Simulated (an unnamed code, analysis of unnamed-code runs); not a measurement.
# Be3N2 (P6_3/mmc), V_Be hop (2.3 Å): barriers by charge state

Aim: compare the barrier of one jump in Be3N2 (P6_3/mmc) across charge states. The case: V_Be hop (2.3 Å), in a cell of 120 host atoms with 1 Be taken out.

Calculated with analysis of the unnamed code runs 0.2.0; migration barriers of one hop by charge state from climbing-image bands, PBEsol; no image-charge correction, which largely cancels along a path.

## (1) The starting structure

The cell holds 119 atoms: 71 Be and 48 N. Its edges and angles: a = 9.829 Å, b = 9.829 Å, c = 9.710 Å, α = 90.0°, β = 90.0°, γ = 120.0°. It derives from Be3N2 (space group P6_3/mmc). Nearest the centre at fractional (0.500, 0.583, 0.664): N117 at 1.17 Å, Be105 at 1.17 Å, N111 at 1.79 Å, Be48 at 2.32 Å, Be106 at 2.32 Å, N118 at 2.32 Å, N30 at 2.32 Å, Be94 at 2.32 Å.

The cell's shortest repeat is 9.7 Å.

## (2) The bands

Climbing-image bands with the unnamed code at one point at (¼, ¼, ¼), on 4 threads of Arm Neoverse V2, shared host:

| charge | moment (μB) | images | iterations | energies along the band (eV) | time |
| --- | --- | --- | --- | --- | --- |
| −2 | 0 | 5 | 14 | 0.00, 0.08, 0.61, 1.58, 2.39, 2.65, 2.50 | 17 min |
| 0 | 0 | 5 | 21 | 0.00, 0.04, 0.47, 1.42, 1.88, 1.57, 1.41 | 35 min |

## (3) Barriers and rates

Arrhenius rates with an assumed prefactor of 1e13 per second. Table of hop rate by temperature:

| temperature (K) | charge -2 (1/s) | charge +0 (1/s) |
| --- | --- | --- |
| 200 | 2.2e-54 | 5.0e-35 |
| 300 | 3.7e-32 | 2.9e-19 |
| 400 | 4.7e-21 | 2.2e-11 |
| 600 | 6.1e-10 | 0.00171 |
| 800 | 2.2e-4 | 14.9 |
| 1000 | 0.468 | 3462 |

## (4) Outcome

```
barrier at charge minus 2 : 2.65 eV
barrier at charge 0       : 1.88 eV
```

The barrier is lowest at charge 0 (1.88 eV) and highest at −2 (2.65 eV). No image-charge correction is applied. The order of the top as a saddle was not checked for all atoms, so a bent path could be lower. What this leaves open: one k-point off the zone centre stands for the whole zone.

[Logs are printed without paths, hosts, clocks, repeated set-up lines and the standing remarks that a program may print on its own settings, such as how far it seeks lower states.]

[Hosts, paths, dates, database ids (printed as entryN), source tags and the programs' standing remarks are cut or masked in the printed files.]
